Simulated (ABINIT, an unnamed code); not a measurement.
# Au (Gold): electron-phonon coupling, part 6 of 7

Aim: phonons of metallic Au (Gold) and how strongly they couple to the electrons.

ABINIT 10.8.3; DFT PBE, scalar-relativistic, plane waves, PseudoDojo norm-conserving pseudopotentials.

So far, electron-phonon coupling constant: step 10 (electron-phonon sums) 0.210. Also logarithmic mean frequency weighted by the coupling (K): step 10 102. The relaxed cell has a = 4.155 Å (conventional setting).

The database entry behind the starting cell differs from later determinations by our own check (0.1 to 0.3 % short, probably kX units), so it need not match the best structure at ambient conditions.

## 11. Coupling on the Fermi surface

The same sum with Gaussians of 0.14 eV shows how far λ hangs on the way of summing.

Contents of eph.abi:

```
# electron-phonon driver
optdriver 7
eph_task 1
getwfk_filepath "nscfo_WFK"
getddb_filepath "all_DDB"
getdvdb_filepath "all_DVDB"
ddb_ngqpt 6 6 6
eph_intmeth 1
eph_fsmear 0.005
eph_fsewin 0.15
symdynmat 0
dipdip 0
dipquad 0
quadquad 0
ph_ngqpt 18 18 18
ph_nqshift 1
ph_qshift 0.0 0.0 0.0
ph_intmeth 1
ph_smear 3.0 meV
ph_ndivsm 8
ph_nqpath 3
ph_qpath 
    0.0 0.0 0.0
    0.5 0.0 0.5
    0.625 0.25 0.625
prtphdos 0

# basis, mesh and filling
ecut 32.0
ngkpt 24 24 24
nshiftk 1
shiftk 0.0 0.0 0.0
istwfk *1
occopt 7
tsmear 0.01
nband 16
nstep 100
diemac 1000000.0
prtebands 0
prtgsr 0

# cell and atoms
acell 3*1.0 Angstrom
rprim 
    0.0 2.07764838 2.07764838
    2.07764838 0.0 2.07764838
    2.07764838 2.07764838 0.0
ntypat 1
znucl 79
natom 1
typat 1
xred 
    0.0 0.0 0.0
pp_dirpath "./pseudo"
pseudos "Au.upf"
```

Run with:

```sh
> OMP_NUM_THREADS=1 mpirun -n 16 abinit eph.abi > eph.log
```

eph.abo, the main output file:

```text
[banners, grids, parts of the stress and lines that vanish by symmetry left out]
- input  file    -> eph.abi
- output file    -> eph.abo
- root for input  files -> ephi
- root for output files -> epho

 Symmetries : space group Fm -3 m (#225); Bravais cF (face-center cubic)
================================================================================
 Values of the parameters that define the memory need of the present run
     intxc =       0    ionmov =       0      iscf =       7    lmnmax =       7
     lnmax =       7     mgfft =      30  mpssoang =       4    mqgrid =    3001
     natom =       1  nloc_mem =       1    nspden =       1   nspinor =       1
    nsppol =       1      nsym =      48    n1xccc =    2501    ntypat =       1
    occopt =       7   xclevel =       2
-    mband =          16        mffmem =           1         mkmem =          26
       mpw =        1063          nfft =       27000          nkpt =         413
================================================================================
================================================================================

--------------------------------------------------------------------------------
------------- Echo of variables that govern the present computation ------------
--------------------------------------------------------------------------------
-
- outvars: echo of selected default values
-   iomode0 =  0 , fftalg0 =312 , wfoptalg0 =  0
-
- outvars: echo of global parameters not present in the input file
-  max_nthreads =    1
-
 -outvars: echo values of preprocessed input variables --------
            acell      1.8897261259E+00  1.8897261259E+00  1.8897261259E+00 Bohr
              amu      1.96966540E+02
        ddb_ngqpt        6    6    6
           dipdip           0
          dipquad           0
             ecut      3.20000000E+01 Hartree
       eph_fsewin      1.50000000E-01 Hartree
       eph_fsmear      5.00000000E-03 Hartree
      eph_intmeth           1
-          fftalg         312
           istwfk        1    0    0    0    0    0    0    0    0    0
                         0    0    1    0    0    0    0    0    0    0
                         0    0    0    0    0    0    0    0    0    0
                         0    0    0    0    0    0    0    0    0    0
                         0    0    0    0    0    0    0    0    0    0
                       outvar_i_n : Printing only first  50 k-points.
              ixc     -101130
              kpt      0.00000000E+00  0.00000000E+00  0.00000000E+00
                       4.16666667E-02  0.00000000E+00  0.00000000E+00
                       8.33333333E-02  0.00000000E+00  0.00000000E+00
                       1.25000000E-01  0.00000000E+00  0.00000000E+00
                       [...]
                       outvar_i_n : Printing only first  50 k-points.
         kptrlatt       24    0    0      0   24    0      0    0   24
          kptrlen      1.33259186E+02
P           mkmem          26
            natom           1
            nband          16
            ngfft          30      30      30
             nkpt         413
            nstep         100
             nsym          48
           ntypat           1
              occ      2.000000  2.000000  2.000000  2.000000  2.000000  2.000000
                       2.000000  2.000000  2.000000  1.000000  0.000000  0.000000
                       0.000000  0.000000  0.000000  0.000000
                       2.000000  2.000000  2.000000  2.000000  2.000000  2.000000
                       [...]
                       prtocc : prtvol=0, do not print more k-points.
           occopt           7
        optdriver           7
       ph_intmeth        1
        ph_ndivsm           8
         ph_ngqpt       18   18   18
        ph_nqpath           3
         ph_smear      1.10247967E-04 Hartree
        prtebands           0
           prtgsr           0
         prtphdos           0
         quadquad           0
            rprim      0.0000000000E+00  2.0776483800E+00  2.0776483800E+00
                       2.0776483800E+00  0.0000000000E+00  2.0776483800E+00
                       2.0776483800E+00  2.0776483800E+00  0.0000000000E+00
          spgroup         225
        symdynmat        0
           symrel      1  0  0   0  1  0   0  0  1      -1  0  0   0 -1  0   0  0 -1
                       0 -1  1   0 -1  0   1 -1  0       0  1 -1   0  1  0  -1  1  0
                      -1  0  0  -1  0  1  -1  1  0       1  0  0   1  0 -1   1 -1  0
                       0  1 -1   1  0 -1   0  0 -1       0 -1  1  -1  0  1   0  0  1
                       [...]
            typat      1
              wtk        0.00007    0.00058    0.00058    0.00058    0.00058    0.00058
                         0.00058    0.00058    0.00058    0.00058    0.00058    0.00058
                         0.00029    0.00043    0.00174    0.00174    0.00174    0.00174
                         0.00174    0.00174    0.00174    0.00174    0.00174    0.00174
                       [...]
                       outvars : Printing only first  50 k-points.
            znucl       79.00000

================================================================================

 chkinp: Checking input parameters for consistency.

================================================================================
== DATASET  1 ==================================================================
-   mpi_nproc: 16, omp_nthreads: 1 (-1 if OMP is not activated)

--- !DatasetInfo
iteration_state: {dtset: 1, }
dimensions: {natom: 1, nkpt: 413, mband: 16, nsppol: 1, nspinor: 1, nspden: 1, mpw: 1063, }
cutoff_energies: {ecut:  32.0, pawecutdg:  -1.0, }
electrons: {nelect:   1.90000000E+01, charge:   0.00000000E+00, occopt:   7.00000000E+00, tsmear:   1.00000000E-02, }
meta: {optdriver: 7, eph_task: 1, }
...

 mkfilename: getwfk from: nscfo_WFK

 mkfilename: getddb from: all_DDB

 mkfilename: getdvdb from: all_DVDB

- Reading GS states from WFK file: nscfo_WFK
- Reading DDB from file: all_DDB
- Reading DVDB from file: all_DVDB

  ==== Info on the Cryst% object ====
 Real(R)+Recip(G) space primitive vectors, cartesian coordinates (Bohr,Bohr^-1):
 R(1)=  0.0000000  3.9261864  3.9261864  G(1)= -0.1273500  0.1273500  0.1273500
 R(2)=  3.9261864  0.0000000  3.9261864  G(2)=  0.1273500 -0.1273500  0.1273500
 R(3)=  3.9261864  3.9261864  0.0000000  G(3)=  0.1273500  0.1273500 -0.1273500
 Unit cell volume ucvol=  1.2104386E+02 bohr^3
 Angles (23,13,12)=  6.00000000E+01  6.00000000E+01  6.00000000E+01 degrees
 Time-reversal symmetry is present
 Reduced atomic positions [iatom, xred, symbol]:
    1)    0.0000000  0.0000000  0.0000000  Au

 DDB file with 16 blocks has been read.
- Cannot find dielectric tensor and Born effective charges in DDB file: all_DDB
 Values initialized with zeros.
- Cannot find quadrupole tensor in DDB file: all_DDB
 Values initialized with zeros.
       Homogeneous q point set in the B.Z.
 Grid q points  :      216
 greater than 80, so only write 20 of them
  1)   0.00000000E+00  0.00000000E+00  0.00000000E+00
  2)   1.66666667E-01  0.00000000E+00  0.00000000E+00
  3)   3.33333333E-01  0.00000000E+00  0.00000000E+00
  4)   5.00000000E-01  0.00000000E+00  0.00000000E+00
  5)  -3.33333333E-01  0.00000000E+00  0.00000000E+00
  6)  -1.66666667E-01  0.00000000E+00  0.00000000E+00
  7)   0.00000000E+00  1.66666667E-01  0.00000000E+00
  8)   1.66666667E-01  1.66666667E-01  0.00000000E+00
  9)   3.33333333E-01  1.66666667E-01  0.00000000E+00
 10)   5.00000000E-01  1.66666667E-01  0.00000000E+00
 11)  -3.33333333E-01  1.66666667E-01  0.00000000E+00
 12)  -1.66666667E-01  1.66666667E-01  0.00000000E+00
 13)   0.00000000E+00  3.33333333E-01  0.00000000E+00
 14)   1.66666667E-01  3.33333333E-01  0.00000000E+00
 15)   3.33333333E-01  3.33333333E-01  0.00000000E+00
 16)   5.00000000E-01  3.33333333E-01  0.00000000E+00
 17)  -3.33333333E-01  3.33333333E-01  0.00000000E+00
 18)  -1.66666667E-01  3.33333333E-01  0.00000000E+00
 19)   0.00000000E+00  5.00000000E-01  0.00000000E+00
 20)   1.66666667E-01  5.00000000E-01  0.00000000E+00

 The interatomic forces have been obtained

--- Pseudopotential description ------------------------------------------------
- pspini: atom type   1  psp file is ./pseudo/Au.upf

   6.12448423E+02                                ecore*ucvol(ha*bohr**3)
--------------------------------------------------------------------------------

 Linear tetrahedron method.
 Mesh step:  10.0 (meV) with npts: 14649
 From emin: ***** to emax:  43.8 (eV)
 Number of k-points in the IBZ: 413
 Fermi level:   1.20855999E+01 (eV)
 Total electron DOS at Fermi level in states/eV:   2.94037920E-01
 Total number of electrons at eF:   19.0

- Writing electron DOS to file: epho_EDOS

 ==== Fermi surface info ====
 FS integration done with gaussian method and broadening:  0.1 (meV)
 Total number of k-points in the full mesh: 13824
 For spin: 1
    Number of BZ k-points close to the Fermi surface: 13824 [100.0 %]
    Maximum number of bands crossing the Fermi level: 5
    min band: 7
    Max band: 11

 q-point =    0.000000E+00    0.000000E+00    0.000000E+00
 Mode number    Frequency (Ha)  Linewidth (Ha)  Lambda(q,n)
    1        0.000000E+00    0.000000E+00    0.000000E+00
    2        0.000000E+00    0.000000E+00    0.000000E+00
    3        0.000000E+00    0.000000E+00    0.000000E+00

 q-point =    1.666667E-01    0.000000E+00    0.000000E+00
 Mode number    Frequency (Ha)  Linewidth (Ha)  Lambda(q,n)
    1        1.011319E-04    2.479559E-08    9.644824E-02
    2        1.011319E-04    2.479564E-08    9.644843E-02
    3        3.017233E-04    1.084209E-07    4.737959E-02

 q-point =    3.333333E-01    0.000000E+00    0.000000E+00
 Mode number    Frequency (Ha)  Linewidth (Ha)  Lambda(q,n)
    1        1.992040E-04    4.678642E-08    4.690509E-02
    2        1.992040E-04    4.678645E-08    4.690511E-02
    3        5.320489E-04    3.698802E-07    5.198214E-02

 q-point =    5.000000E-01    0.000000E+00    0.000000E+00
 Mode number    Frequency (Ha)  Linewidth (Ha)  Lambda(q,n)
    1        2.449938E-04    8.848672E-08    5.864948E-02
    2        2.449938E-04    8.848672E-08    5.864948E-02
    3        6.315214E-04    6.654929E-07    6.638399E-02

 q-point =    1.666667E-01    1.666667E-01    0.000000E+00
 Mode number    Frequency (Ha)  Linewidth (Ha)  Lambda(q,n)
    1        1.477445E-04    2.885462E-08    5.258822E-02
[...]
q-point =    3.333333E-01    1.666667E-01    0.000000E+00
 Mode number    Frequency (Ha)  Linewidth (Ha)  Lambda(q,n)
[...]
q-point =    5.000000E-01    1.666667E-01    0.000000E+00
 Mode number    Frequency (Ha)  Linewidth (Ha)  Lambda(q,n)
[...]
q-point =   -3.333333E-01    1.666667E-01    0.000000E+00
 Mode number    Frequency (Ha)  Linewidth (Ha)  Lambda(q,n)
[...]
q-point =   -1.666667E-01    1.666667E-01    0.000000E+00
 Mode number    Frequency (Ha)  Linewidth (Ha)  Lambda(q,n)
[...]
q-point =    3.333333E-01    3.333333E-01    0.000000E+00
 Mode number    Frequency (Ha)  Linewidth (Ha)  Lambda(q,n)
[...]
q-point =    5.000000E-01    3.333333E-01    0.000000E+00
 Mode number    Frequency (Ha)  Linewidth (Ha)  Lambda(q,n)
[...]
q-point =   -3.333333E-01    3.333333E-01    0.000000E+00
 Mode number    Frequency (Ha)  Linewidth (Ha)  Lambda(q,n)
[...]
q-point =    5.000000E-01    5.000000E-01    0.000000E+00
 Mode number    Frequency (Ha)  Linewidth (Ha)  Lambda(q,n)
[...]
q-point =    5.000000E-01    3.333333E-01    1.666667E-01
 Mode number    Frequency (Ha)  Linewidth (Ha)  Lambda(q,n)
[...]
3        5.399607E-04    2.038777E-07    2.781900E-02

 q-point =   -3.333333E-01    3.333333E-01    1.666667E-01
 Mode number    Frequency (Ha)  Linewidth (Ha)  Lambda(q,n)
    1        2.879010E-04    1.933371E-07    9.279509E-02
    2        4.161861E-04    3.840709E-07    8.821296E-02
    3        5.292335E-04    2.575404E-07    3.658026E-02

 q-point =   -3.333333E-01    5.000000E-01    1.666667E-01
 Mode number    Frequency (Ha)  Linewidth (Ha)  Lambda(q,n)
    1        3.327406E-04    1.744650E-07    6.268920E-02
    2        4.046870E-04    1.694355E-07    4.115874E-02
    3        5.408050E-04    3.171344E-07    4.313781E-02

 lambda=   0.1706

== END DATASET(S) ==============================================================
================================================================================

 -outvars: echo values of variables after computation
            acell      1.8897261259E+00  1.8897261259E+00  1.8897261259E+00 Bohr
           etotal      0.0000000000E+00
            fcart      0.0000000000E+00  0.0000000000E+00  0.0000000000E+00
           strten      0.0000000000E+00  0.0000000000E+00  0.0000000000E+00
================================================================================
```

Read from the output:

- electron-phonon coupling constant: 0.1706
- logarithmic mean frequency weighted by the coupling: 100.1 K

Couplings of single modes at the solved wavevectors; frequencies and widths converted from Hartree. Mode couplings, the first 40 of 45 rows:

| q (fractions) | mode | frequency (cm⁻¹) | lambda | linewidth (GHz) |
| --- | --- | --- | --- | --- |
| 0.1667 0 0 | 1 | 22.2 | 0.0964 | 0.16 |
| 0.1667 0 0 | 2 | 22.2 | 0.0964 | 0.16 |
| 0.1667 0 0 | 3 | 66.2 | 0.0474 | 0.71 |
| 0.3333 0 0 | 1 | 43.7 | 0.0469 | 0.31 |
| 0.3333 0 0 | 2 | 43.7 | 0.0469 | 0.31 |
| 0.3333 0 0 | 3 | 116.8 | 0.052 | 2.43 |
| 0.5 0 0 | 1 | 53.8 | 0.0586 | 0.58 |
| 0.5 0 0 | 2 | 53.8 | 0.0586 | 0.58 |
| 0.5 0 0 | 3 | 138.6 | 0.0664 | 4.38 |
| 0.1667 0.1667 0 | 1 | 32.4 | 0.0526 | 0.19 |
| 0.1667 0.1667 0 | 2 | 32.4 | 0.0526 | 0.19 |
| 0.1667 0.1667 0 | 3 | 71.8 | 0.0914 | 1.62 |
| 0.3333 0.1667 0 | 1 | 49.3 | 0.051 | 0.43 |
| 0.3333 0.1667 0 | 2 | 49.3 | 0.0412 | 0.34 |
| 0.3333 0.1667 0 | 3 | 107.8 | 0.0124 | 0.5 |
| 0.5 0.1667 0 | 1 | 57.2 | 0.1124 | 1.26 |
| 0.5 0.1667 0 | 2 | 66.8 | 0.0522 | 0.8 |
| 0.5 0.1667 0 | 3 | 128.9 | 0.0196 | 1.12 |
| -0.3333 0.1667 0 | 1 | 50.2 | 0.0129 | 0.11 |
| -0.3333 0.1667 0 | 2 | 69.3 | 0.0789 | 1.3 |
| -0.3333 0.1667 0 | 3 | 122.9 | 0.0213 | 1.1 |
| -0.1667 0.1667 0 | 1 | 32.5 | 0.0137 | 0.05 |
| -0.1667 0.1667 0 | 2 | 48.5 | 0.0206 | 0.17 |
| -0.1667 0.1667 0 | 3 | 96.6 | 0.0586 | 1.88 |
| 0.3333 0.3333 0 | 1 | 63.1 | 0.0382 | 0.52 |
| 0.3333 0.3333 0 | 2 | 63.1 | 0.0382 | 0.52 |
| 0.3333 0.3333 0 | 3 | 118.2 | 0.0515 | 2.47 |
| 0.5 0.3333 0 | 1 | 69.5 | 0.0276 | 0.46 |
| 0.5 0.3333 0 | 2 | 77.9 | 0.1904 | 3.97 |
| 0.5 0.3333 0 | 3 | 124.8 | 0.0162 | 0.87 |
| -0.3333 0.3333 0 | 1 | 62.2 | 0.1019 | 1.36 |
| -0.3333 0.3333 0 | 2 | 104.1 | 0.0592 | 2.21 |
| -0.3333 0.3333 0 | 3 | 106.8 | 0.1175 | 4.6 |
| 0.5 0.5 0 | 1 | 76.6 | 0.0359 | 0.72 |
| 0.5 0.5 0 | 2 | 76.6 | 0.0359 | 0.72 |
| 0.5 0.5 0 | 3 | 133.8 | 0.0021 | 0.13 |
| 0.5 0.3333 0.1667 | 1 | 56.7 | 0.0702 | 0.78 |
| 0.5 0.3333 0.1667 | 2 | 75.7 | 0.0743 | 1.46 |
| 0.5 0.3333 0.1667 | 3 | 118.5 | 0.0278 | 1.34 |
| -0.3333 0.3333 0.1667 | 1 | 63.2 | 0.0928 | 1.27 |

ω_log is not in the output file: it is worked out here from the mode couplings with the weights of the stars. The run also writes an interpolated α²F; it is smeared by 3 meV, which distorts soft spectra, and is not used here.

λ sums to 0.17 on the q mesh, where the acoustic modes at Γ count as zero, against 0.21 by tetrahedra; the strongest single coupling, 0.19, is that of mode 2 at q = (0.5 0.3333 0).

## 12. Coupling on the Fermi surface

The same sum with Gaussians of 0.27 eV shows how far λ hangs on the way of summing.

Changes to eph.abi since step 11:

```diff
@@ -8,3 +8,3 @@
 eph_intmeth 1
-eph_fsmear 0.005
+eph_fsmear 0.01
 eph_fsewin 0.15
```

eph.abo, the main output file:

```text
[banners, grids, parts of the stress and lines that vanish by symmetry left out]
- input  file    -> eph.abi
- output file    -> eph.abo
- root for input  files -> ephi
[...]
Symmetries : space group Fm -3 m (#225); Bravais cF (face-center cubic)
[...]
mpw =        1063          nfft =       27000          nkpt =         413
[...]
== DATASET  1 ==================================================================
[...]
cutoff_energies: {ecut:  32.0, pawecutdg:  -1.0, }
[...]
Total number of k-points in the full mesh: 13824
[...]
lambda=   0.1928
[...]
fcart      0.0000000000E+00  0.0000000000E+00  0.0000000000E+00
           strten      0.0000000000E+00  0.0000000000E+00  0.0000000000E+00
================================================================================

[key lines of the parts left out:]
Fermi level:   1.20855999E+01 (eV)
```

Read from the output:

```yaml
electron_phonon_coupling_constant: 0.1928
```

Couplings of single modes at the solved wavevectors; frequencies and widths converted from Hartree. Mode couplings, the first 40 of 45 rows:

| q (fractions) | mode | frequency (cm⁻¹) | lambda | linewidth (GHz) |
| --- | --- | --- | --- | --- |
| 0.1667 0 0 | 1 | 22.2 | 0.0866 | 0.15 |
| 0.1667 0 0 | 2 | 22.2 | 0.0866 | 0.15 |
| 0.1667 0 0 | 3 | 66.2 | 0.0747 | 1.13 |
| 0.3333 0 0 | 1 | 43.7 | 0.0452 | 0.3 |
| 0.3333 0 0 | 2 | 43.7 | 0.0452 | 0.3 |
| 0.3333 0 0 | 3 | 116.8 | 0.043 | 2.01 |
| 0.5 0 0 | 1 | 53.8 | 0.0395 | 0.39 |
| 0.5 0 0 | 2 | 53.8 | 0.0395 | 0.39 |
| 0.5 0 0 | 3 | 138.6 | 0.0388 | 2.56 |
| 0.1667 0.1667 0 | 1 | 32.4 | 0.0583 | 0.21 |
| 0.1667 0.1667 0 | 2 | 32.4 | 0.0583 | 0.21 |
| 0.1667 0.1667 0 | 3 | 71.8 | 0.0896 | 1.59 |
| 0.3333 0.1667 0 | 1 | 49.3 | 0.0669 | 0.56 |
| 0.3333 0.1667 0 | 2 | 49.3 | 0.0726 | 0.61 |
| 0.3333 0.1667 0 | 3 | 107.8 | 0.0232 | 0.93 |
| 0.5 0.1667 0 | 1 | 57.2 | 0.0903 | 1.01 |
| 0.5 0.1667 0 | 2 | 66.8 | 0.0771 | 1.18 |
| 0.5 0.1667 0 | 3 | 128.9 | 0.0296 | 1.69 |
| -0.3333 0.1667 0 | 1 | 50.2 | 0.0386 | 0.33 |
| -0.3333 0.1667 0 | 2 | 69.3 | 0.1167 | 1.93 |
| -0.3333 0.1667 0 | 3 | 122.9 | 0.0408 | 2.11 |
| -0.1667 0.1667 0 | 1 | 32.5 | 0.0233 | 0.08 |
| -0.1667 0.1667 0 | 2 | 48.5 | 0.032 | 0.26 |
| -0.1667 0.1667 0 | 3 | 96.6 | 0.042 | 1.35 |
| 0.3333 0.3333 0 | 1 | 63.1 | 0.0441 | 0.6 |
| 0.3333 0.3333 0 | 2 | 63.1 | 0.0441 | 0.6 |
| 0.3333 0.3333 0 | 3 | 118.2 | 0.0316 | 1.52 |
| 0.5 0.3333 0 | 1 | 69.5 | 0.0607 | 1.01 |
| 0.5 0.3333 0 | 2 | 77.9 | 0.1234 | 2.57 |
| 0.5 0.3333 0 | 3 | 124.8 | 0.032 | 1.71 |
| -0.3333 0.3333 0 | 1 | 62.2 | 0.0786 | 1.05 |
| -0.3333 0.3333 0 | 2 | 104.1 | 0.0536 | 2 |
| -0.3333 0.3333 0 | 3 | 106.8 | 0.0927 | 3.63 |
| 0.5 0.5 0 | 1 | 76.6 | 0.0398 | 0.8 |
| 0.5 0.5 0 | 2 | 76.6 | 0.0398 | 0.8 |
| 0.5 0.5 0 | 3 | 133.8 | 0.0333 | 2.05 |
| 0.5 0.3333 0.1667 | 1 | 56.7 | 0.0729 | 0.81 |
| 0.5 0.3333 0.1667 | 2 | 75.7 | 0.0896 | 1.77 |
| 0.5 0.3333 0.1667 | 3 | 118.5 | 0.0295 | 1.42 |
| -0.3333 0.3333 0.1667 | 1 | 63.2 | 0.1143 | 1.57 |

ω_log is not in the output file: it is worked out here from the mode couplings with the weights of the stars. The run also writes an interpolated α²F; it is smeared by 3 meV, which distorts soft spectra, and is not used here.

λ sums to 0.19 on the q mesh, where the acoustic modes at Γ count as zero, against 0.21 by tetrahedra; the strongest single coupling, 0.13, is that of mode 1 at q = (-0.3333 0.5 0.1667).

## 13. The ways of summing compared

On a dense enough mesh, tetrahedra and narrow Gaussians give the same coupling.

λ by way of summing:

| Fermi-surface sums | lambda (q mesh) | ω_log (K) |
| --- | --- | --- |
| tetrahedra | 0.2099 | 102.1 |
| Gaussian 0.005 Ha | 0.1706 | 100.1 |
| Gaussian 0.01 Ha | 0.1928 | 100.1 |

An estimate of Tc was made after this but is left out, as negligible.

On the q mesh λ spans 0.17 to 0.21, so the value hangs on the way of summing and is not settled.

[end of part 6 of 7]

[Host names and launcher messages were left out of these logs when they were recorded.]

[Logs are printed without paths, hosts, clocks, repeated set-up lines and the standing remarks that a program may print on its own settings, such as how far it seeks lower states.]

[Hosts, paths, dates, database ids (printed as entryN), source tags and the programs' standing remarks are cut or masked in the printed files.]
